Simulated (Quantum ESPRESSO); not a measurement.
## Bands by layer and vacuum level of bilayer P

Wanted: the bands by layer, the work function or ionisation potential, and valence spectra of bilayer P.

Program: Quantum ESPRESSO 7.5. Level of theory: DFT, PBEsol, plane waves, ultrasoft GBRV pseudopotentials, scalar-relativistic. Results are calculated unless marked as measured.

Report form: the programs' logs are mostly left out.

## (1) Set-up

The cell holds 8 atoms: 8 P. Its edges and angles: a = 4.379 Å, b = 3.316 Å, c = 22.373 Å, α = 90.0°, β = 90.0°, γ = 90.0°. It derives from P. How the cell was made: sheets cut from a layered crystal; 2 sheets. Regions: L1, 2 atoms (2 P); L2, 2 atoms (2 P); L3, 2 atoms (2 P); rest, 2 atoms (2 P). Vacuum lies along c.

Coordinates:

```cif
data_structure
_symmetry_space_group_name_H-M 'P 1'
_symmetry_Int_Tables_number 1
_cell_length_a 4.3793
_cell_length_b 3.3164
_cell_length_c 22.3728
_cell_angle_alpha 90.000
_cell_angle_beta 90.000
_cell_angle_gamma 90.000
_cell_volume 324.93
loop_
_atom_site_label
_atom_site_type_symbol
_atom_site_fract_x
_atom_site_fract_y
_atom_site_fract_z
_atom_site_occupancy
P1 P 0.41932 0.50000 0.66477 1
P2 P 0.08068 0.00000 0.66477 1
P3 P 0.91932 0.00000 0.56953 1
P4 P 0.58068 0.50000 0.56953 1
P5 P 0.41932 0.00000 0.43047 1
P6 P 0.08068 0.50000 0.43047 1
P7 P 0.91932 0.50000 0.33523 1
P8 P 0.58068 0.00000 0.33523 1
```

## (2) Relaxation

The cut or typed positions aren't at rest, and spectra shift with geometry, so the relaxation comes first. A dispersion term is on, which sets the spacing of the sheets.

The input, relax.in:

```
&control
  calculation = 'relax'
  prefix = 'pes'
  outdir = './tmp'
  pseudo_dir = './pp'
  tprnfor = .true.
  nstep = 45
  forc_conv_thr = 0.00117
/
&system
  ibrav = 0
  nat = 8
  ntyp = 1
  ecutwfc = 40.0
  ecutrho = 200.0
  occupations = 'smearing'
  nbnd = 28
  smearing = 'fd'
  degauss = 0.00147
  vdw_corr = 'dft-d3'
  dftd3_version = 4
/
&electrons
  conv_thr = 4.8e-08
  mixing_beta = 0.3
  electron_maxstep = 120
  mixing_mode = 'local-TF'
/
&ions
/
ATOMIC_SPECIES
P 30.9738 p_pbesol_v1.5.uspp.F.UPF
CELL_PARAMETERS angstrom
 4.379300000 0.000000000 0.000000000
 0.000000000 3.316400000 0.000000000
 0.000000000 0.000000000 22.372768160
ATOMIC_POSITIONS crystal
P 0.419320000 0.500000000 0.664771031
P 0.080680000 0.000000000 0.664771031
P 0.919320000 0.000000000 0.569531669
P 0.580680000 0.500000000 0.569531669
P 0.419320000 0.000000000 0.430468331
P 0.080680000 0.500000000 0.430468331
P 0.919320000 0.500000000 0.335228969
P 0.580680000 0.000000000 0.335228969
K_POINTS automatic
6 6 1 0 0 0
```

Started as:

```
$ OMP_NUM_THREADS=1 mpirun -n 4 pw.x -nk 4 -in relax.in > relax.out
```

Elapsed: 4.6 min, on 4 MPI ranks of Intel Xeon 6975P-C (Granite Rapids), shared host.

The steps of the relaxation:

```csv
step,energy less that of the first step (eV),largest force (eV/Å)
1,0.0000,0.1008
2,-0.0010,0.0882
3,-0.0021,0.0787
4,-0.0037,0.0710
5,-0.0059,0.0869
6,-0.0091,0.1084
7,-0.0136,0.1356
8,-0.0197,0.1679
9,-0.0276,0.2030
10,-0.0363,0.2309
11,-0.0433,0.2185
12,-0.0478,0.1750
13,-0.0516,0.1018
14,-0.0526,0.0735
15,-0.0537,0.0205
```

The atoms that moved most (Å):

```csv
atom,dx,dy,dz,length
P1,-0.002,0.000,-0.177,0.177
P2,0.002,0.000,-0.177,0.177
P7,-0.002,0.000,0.177,0.177
P8,0.002,0.000,0.177,0.177
P6,-0.005,0.000,0.171,0.171
P5,0.005,0.000,0.171,0.171
P4,-0.005,0.000,-0.171,0.171
P3,0.005,0.000,-0.171,0.171
```

Final coordinates:

```cif
data_structure
_symmetry_space_group_name_H-M 'P 1'
_symmetry_Int_Tables_number 1
_cell_length_a 4.3793
_cell_length_b 3.3164
_cell_length_c 22.3728
_cell_angle_alpha 90.000
_cell_angle_beta 90.000
_cell_angle_gamma 90.000
_cell_volume 324.93
loop_
_atom_site_label
_atom_site_type_symbol
_atom_site_fract_x
_atom_site_fract_y
_atom_site_fract_z
_atom_site_occupancy
P1 P 0.41893 0.50000 0.65684 1
P2 P 0.08107 0.00000 0.65684 1
P3 P 0.92041 0.00000 0.56190 1
P4 P 0.57959 0.50000 0.56190 1
P5 P 0.42041 0.00000 0.43810 1
P6 P 0.07959 0.50000 0.43810 1
P7 P 0.91893 0.50000 0.34316 1
P8 P 0.58107 0.00000 0.34316 1
```

Numbers from this step:

```yaml
free_energy: -1686.3514 eV
fermi_energy: 1.157 eV
```

The relaxation ends 6.7 meV an atom lower, with a largest force of 0.021 eV/Å.

## (3) Self-consistent run

The self-consistent run comes first.

The input, scf.in:

```
&control
  calculation = 'scf'
  prefix = 'pes'
  outdir = './tmp'
  pseudo_dir = './pp'
  tprnfor = .true.
/
&system
  ibrav = 0
  nat = 8
  ntyp = 1
  ecutwfc = 40.0
  ecutrho = 200.0
  occupations = 'smearing'
  nbnd = 30
  smearing = 'fd'
  degauss = 0.00147
/
&electrons
  conv_thr = 4.8e-08
  mixing_beta = 0.3
  electron_maxstep = 120
  mixing_mode = 'local-TF'
/
ATOMIC_SPECIES
P 30.9738 p_pbesol_v1.5.uspp.F.UPF
CELL_PARAMETERS angstrom
 4.379300180 0.000000000 0.000000000
 0.000000000 3.316400230 0.000000000
 0.000000000 0.000000000 22.372767320
ATOMIC_POSITIONS crystal
P 0.418927060 0.500000000 0.656838860
P 0.081072940 0.000000000 0.656838860
P 0.920408010 0.000000000 0.561901970
P 0.579591990 0.500000000 0.561901970
P 0.420408010 0.000000000 0.438098030
P 0.079591990 0.500000000 0.438098030
P 0.918927060 0.500000000 0.343161140
P 0.581072940 0.000000000 0.343161140
K_POINTS automatic
6 8 1 0 0 0
```

Started as:

```
$ OMP_NUM_THREADS=1 mpirun -n 4 pw.x -nk 4 -in scf.in > scf.out
```

The job ended after 31 s (4 MPI ranks; 2.1 min of CPU time).

This step gave:

```
free energy  : -1684.5011 eV
Fermi energy : 1.260 eV
```

## (4) Planar potential and vacuum level

pp.x writes the bare plus Hartree potential and average.x takes its planar mean, whose flat part in the vacuum is the vacuum level.

The input, pp.in:

```
&inputpp
  prefix = 'pes'
  outdir = './tmp'
  filplot = 'v.dat'
  plot_num = 11
/
```

The input, average.in:

```
1
v.dat
1.0
400
3
3.779
```

Started as:

```
$ OMP_NUM_THREADS=1 pp.x -in pp.in > pp.out
$ OMP_NUM_THREADS=1 average.x < average.in > average.out
```

Wall time 2.9 s (1 MPI rank).

Numbers from this step:

```
work function, upper face : 4.383 eV
work function, lower face : 4.383 eV
```

The planar mean, electrostatic potential oscillates, so the rows of the table below give means over windows of 1 Å about each position, cut where the curve ends. Its maxima inside the range that stand out by 2 % of the span (Å: eV): 8.7: -0.937, 11.2: 2.44, 13.6: -0.937. Its minima: 7.7: -18.3, 9.8: -18.4, 12.6: -18.4, 14.7: -18.3.

From the Fermi level. The planar mean, electrostatic potential by z; means over each step:

z (Å), planar mean, electrostatic potential (eV) and a bar from the least value:
```
        0        4.4 ##############################
        1        4.4 ##############################
        2        4.4 ##############################
        3        4.4 ##############################
        4        4.4 ##############################
        5        4.4 ##############################
        6        3.8 #############################
        7       -4.9 ##############
        8      -12.2 ##
        9       -4.6 ###############
       10      -13.4 
       11        1.2 #########################
       12       -7.2 ###########
       13      -10.6 #####
       14       -6.1 ############
       15      -11.9 ###
       16        2.6 ###########################
       17        4.3 ##############################
       18        4.4 ##############################
       19        4.4 ##############################
       20        4.4 ##############################
       21        4.4 ##############################
       22        4.4 ##############################
```

## (5) Projected DOS and spectra

projwfc.x splits the states by atom and shell, which the spectra need, since each shell has its own cross section.

The input, projwfc.in:

```
&projwfc
  prefix = 'pes'
  outdir = './tmp'
  filpdos = 'pes'
  ngauss = 0
  degauss = 0.00882
  DeltaE = 0.05
  Emin = -28.74
  Emax = 13.26
/
```

Started as:

```
$ OMP_NUM_THREADS=1 mpirun -n 4 projwfc.x -in projwfc.in > projwfc.out
```

The job ended after 1.5 s (4 MPI ranks; 5.4 s of CPU time).

Numbers from this step:

| Property | Result |
| --- | --- |
| zero of energy | Fermi level |
| share of occupied states in no projected shell | 0.0158 of the occupied states in the window |
| DOS at the Fermi level | 0.743 states/eV/cell |

The DOS has structure finer than the step of the table below, so its rows give means over 0.5 eV, whole bins alone (the curve runs from -16.3 to 2.27 eV). Peaks (eV: height): total -5.83: 5.78, -5.43: 5.83, -4.13: 7.58, -2.43: 5.23, -1.83: 6.21, 1.27: 4.82, 2.17: 9.69; P 3p -5.83: 5.24, -5.43: 4.82, -4.13: 6.55, -2.43: 4.31, -1.83: 5.14, 1.27: 3.51, 2.17: 6.89; P 3s -15.13: 1.69, -14.43: 1.77, -13.83: 2.12, -13.13: 3.06, -10.43: 2.80, -9.73: 2.52, -8.93: 1.4.

Table of DOS by E, zero at the Fermi level; means over each step; values in states/eV/cell:

```csv
E (eV),total,P 3p,P 3s
-16.0,0.451,0.0605,0.389
-15.5,1.41,0.283,1.13
-15.0,1.68,0.421,1.25
-14.5,1.83,0.498,1.32
-14.0,2.06,0.583,1.47
-13.5,1.96,0.516,1.44
-13.0,3.31,0.901,2.40
-12.5,2.16,0.542,1.61
-12.0,0.934,0.271,0.659
-11.5,0.650,0.228,0.418
-11.0,0.633,0.238,0.390
-10.5,2.74,1.07,1.64
-10.0,3.50,1.36,2.11
-9.5,2.14,0.881,1.24
-9.0,1.76,0.744,0.998
-8.5,1.41,0.660,0.738
-8.0,0.842,0.422,0.410
-7.5,0.897,0.492,0.394
-7.0,2.15,1.72,0.401
-6.5,3.03,2.72,0.267
-6.0,4.26,3.86,0.327
-5.5,4.78,4.00,0.702
-5.0,3.34,2.74,0.535
-4.5,3.27,2.76,0.446
-4.0,5.61,4.87,0.620
-3.5,4.29,3.83,0.362
-3.0,3.57,3.09,0.381
-2.5,4.59,3.83,0.613
-2.0,4.82,4.00,0.694
-1.5,3.82,3.18,0.524
-1.0,1.64,1.38,0.206
-0.5,0.283,0.238,0.0364
0.0,0.649,0.538,0.0649
0.5,2.75,1.98,0.412
1.0,4.33,3.05,0.661
1.5,4.41,3.27,0.565
2.0,7.55,5.39,0.752
```

This run's widths, added to any smearing of the DOS itself: Gaussian 0.6 eV, Lorentzian 0.05 eV plus 0.03 an eV of depth. The intensity by binding energy, zero at the Fermi level; values in % of the maximum within 13 eV:

```csv
binding energy (eV),21.2 eV,60 eV,150 eV,1486.7 eV,8047.8 eV
-1.0,0.742,0.871,0.853,0.678,0.494
-0.5,1.39,1.52,1.50,1.08,0.726
0.0,5.25,5.30,5.32,3.36,1.99
0.5,11.6,11.9,11.9,7.81,4.83
1.0,35.6,36.3,36.3,23.8,14.7
1.5,74.2,76.7,76.4,51.0,32.1
2.0,91.9,96.0,95.2,63.9,40.6
2.5,86.9,90.2,89.2,57.7,35.5
3.0,78.6,79.2,78.9,47.7,27.2
3.5,88.3,86.8,87.1,50.5,27.2
4.0,99.7,99.7,99.7,60.5,34.6
4.5,77.8,80.6,80.1,52.7,32.8
5.0,71.5,75.7,74.9,51.9,33.9
5.5,85.7,88.3,88.0,58.0,36.1
6.0,82.7,81.3,81.8,48.1,26.3
6.5,61.0,60.7,61.0,37.2,21.2
7.0,40.1,45.2,44.4,35.4,25.7
7.5,21.1,29.2,27.8,29.6,25.4
8.0,15.1,25.2,23.4,29.9,27.6
8.5,19.3,35.6,32.5,44.8,42.3
9.0,21.9,42.9,39.0,56.0,53.7
9.5,27.4,56.3,51.1,76.0,73.6
10.0,34.5,72.9,66.0,99.7,96.9
10.5,26.0,56.9,51.4,77.7,75.6
11.0,10.4,29.5,26.6,40.8,39.9
11.5,-,24.4,21.8,34.9,34.5
12.0,-,32.0,28.3,47.6,47.5
12.5,-,52.1,45.9,79.0,79.4
13.0,-,65.6,57.8,99.4,99.9
13.5,-,57.8,51.0,87.6,87.9
14.0,-,51.1,45.1,77.1,77.4
14.5,-,44.0,38.9,67.0,67.3
15.0,-,39.4,34.7,60.9,61.4
15.5,-,31.8,27.9,50.3,51.0
16.0,-,16.6,14.5,26.6,27.1
```

Maxima picked by a test of local sharpness, so broad peaks and shoulders can be missing; peaks within 0.45 eV of a curve's cut are left out. Valence peaks, by row:

```csv
photon energy (eV),binding energy (eV),height (% of the maximum within 13 eV),main shell,its share (%)
21.2,10,34.55,P 3p,75.8
21.2,5.703,88.83,P 3p,97.07
21.2,3.953,100,P 3p,97.4
21.2,1.903,92.82,P 3p,96.48
60,13,65.71,P 3s,79.58
60,10,73.13,P 3s,68.69
60,5.653,90.03,P 3p,82.01
60,4.003,100,P 3p,84.46
60,1.903,96.8,P 3p,80.36
150,13,57.98,P 3s,76.11
150,10,66.16,P 3s,64.22
150,5.653,89.98,P 3p,84.93
150,4.003,100,P 3p,86.8
150,1.903,96.09,P 3p,83.18
1487,13,99.66,P 3s,94.81
1487,10,100,P 3s,91.15
1487,5.553,58.21,P 3s,51.81
1487,4.053,60.89,P 3p,52.67
1487,1.903,64.57,P 3s,53.97
8048,13,100.1,P 3s,99.24
8048,10,97.16,P 3s,98.65
8048,7.253,27.55,P 3s,94.96
8048,5.453,36.25,P 3s,88.94
8048,4.103,35.23,P 3s,86.7
8048,1.903,41.06,P 3s,89.3
```

The intensity has structure finer than the step of the table below, so its rows give means over 1 eV, whole bins alone (the curve runs from -16.3 to 1.47 eV). Peaks (eV: height): P K-beta -3.9: 100.0; P K-beta, E along x -3.8: 112; P K-beta, E along y -10.3: 30.9, -5.8: 97.3, -4.0: 98.0; P K-beta, E along z -1.9: 144; P L2,3 -13.0: 99.8, -10.0: 96.6, -1.8: 37.3.

Shapes are the site's partial DOS without matrix elements, which overweights lines from ligand s bands. The intensity by emission energy less the core level's binding energy, zero at the Fermi level; means over each step; values in % of the unpolarised maximum:

```csv
emission energy less the core level's binding energy (eV),P K-beta,"P K-beta, E along x","P K-beta, E along y","P K-beta, E along z","P L2,3"
-15,9.83,10.7,9.78,9.05,59.5
-14,13.9,15.4,15.3,10.9,75.4
-13,15.9,15.3,19.9,12.5,92.8
-12,12.1,9.80,17.1,9.43,48.8
-11,15.5,12.6,22.2,11.8,42.9
-10,26.0,26.6,27.6,23.9,88.2
-9,22.4,24.2,21.2,21.7,52.7
-8,22.1,23.2,19.7,23.4,27.9
-7,46.0,45.0,49.9,43.0,22.7
-6,81.1,80.4,92.4,70.6,23.0
-5,83.2,85.6,86.2,77.7,30.1
-4,96.1,106,93.3,89.0,27.7
-3,89.5,95.3,72.7,101,24.1
-2,87.2,86.4,41.1,134,34.2
-1,44.4,46.1,14.2,72.6,13.7
0,11.8,11.1,4.81,18.6,1.69
```

Sums over each group's atoms; left-over states aren't shared out by site. Site centres, by row:

```csv
group,element,shell,occupied states,centre of occupied part (eV),centre up to the window's top (eV)
layer 1,P,3s,3.257,-10.16,-9.14
layer 1,P,3p,6.572,-5.242,-3.77
layer 2,P,3s,3.277,-10.15,-9.119
layer 2,P,3p,6.574,-5.428,-3.885
layer 3,P,3s,3.277,-10.15,-9.119
layer 3,P,3p,6.574,-5.428,-3.885
other layers,P,3s,3.257,-10.16,-9.14
other layers,P,3p,6.572,-5.242,-3.77
```

Recipe: projected DOS times atomic cross section and asymmetry factor (linear light, 0° from the polarisation), occupied states only, Fermi edge at 300 K, a Lorentzian width of 0.05 eV growing by 0.03 eV per eV of binding energy, and a resolution of 0.6 eV. Each atom is damped by exp[−depth/(λ cos θ)], θ = 30° from the normal, λ from the universal curve. Curves are cut 10 eV under the photon energy, above any shell that the free atom's threshold puts out of reach, or at the lower edge of the window: 11.2 eV at 21.2 eV, 16.4 eV at 60 eV, 16.4 eV at 150 eV, 16.4 eV at 1486.7 eV and 16.4 eV at 8047.8 eV. Matrix elements of the solid and inelastic losses aren't modelled, nor non-dipole terms, which matter above 3 keV.

Share of each shell in the spectrum's area (%), by photon energy:

```csv
shell,21.2 eV,60 eV,150 eV,1486.7 eV,8047.8 eV
P 3s,5.8,41.5,36.8,77.0,96.0
P 3p,94.2,58.5,63.2,23.0,4.0
```

The DOS rests on a finite mesh, so a small value at the Fermi level is uncertain. At the Fermi level the DOS is 0.74 states/eV a cell, and on the broadened curves P 3p holds 85 % of the total there.

[end of part 1 of 2]

[Logs are printed without paths, hosts, clocks, repeated set-up lines and the standing remarks that a program may print on its own settings, such as how far it seeks lower states.]

[Hosts, paths, dates, database ids (printed as entryN), source tags and the programs' standing remarks are cut or masked in the printed files.]

[Maps of the electrostatic potential energy from the unnamed code leave out the sawtooth potential of an applied field or a dipole correction, so their vacuum need not be flat; work functions include it.]
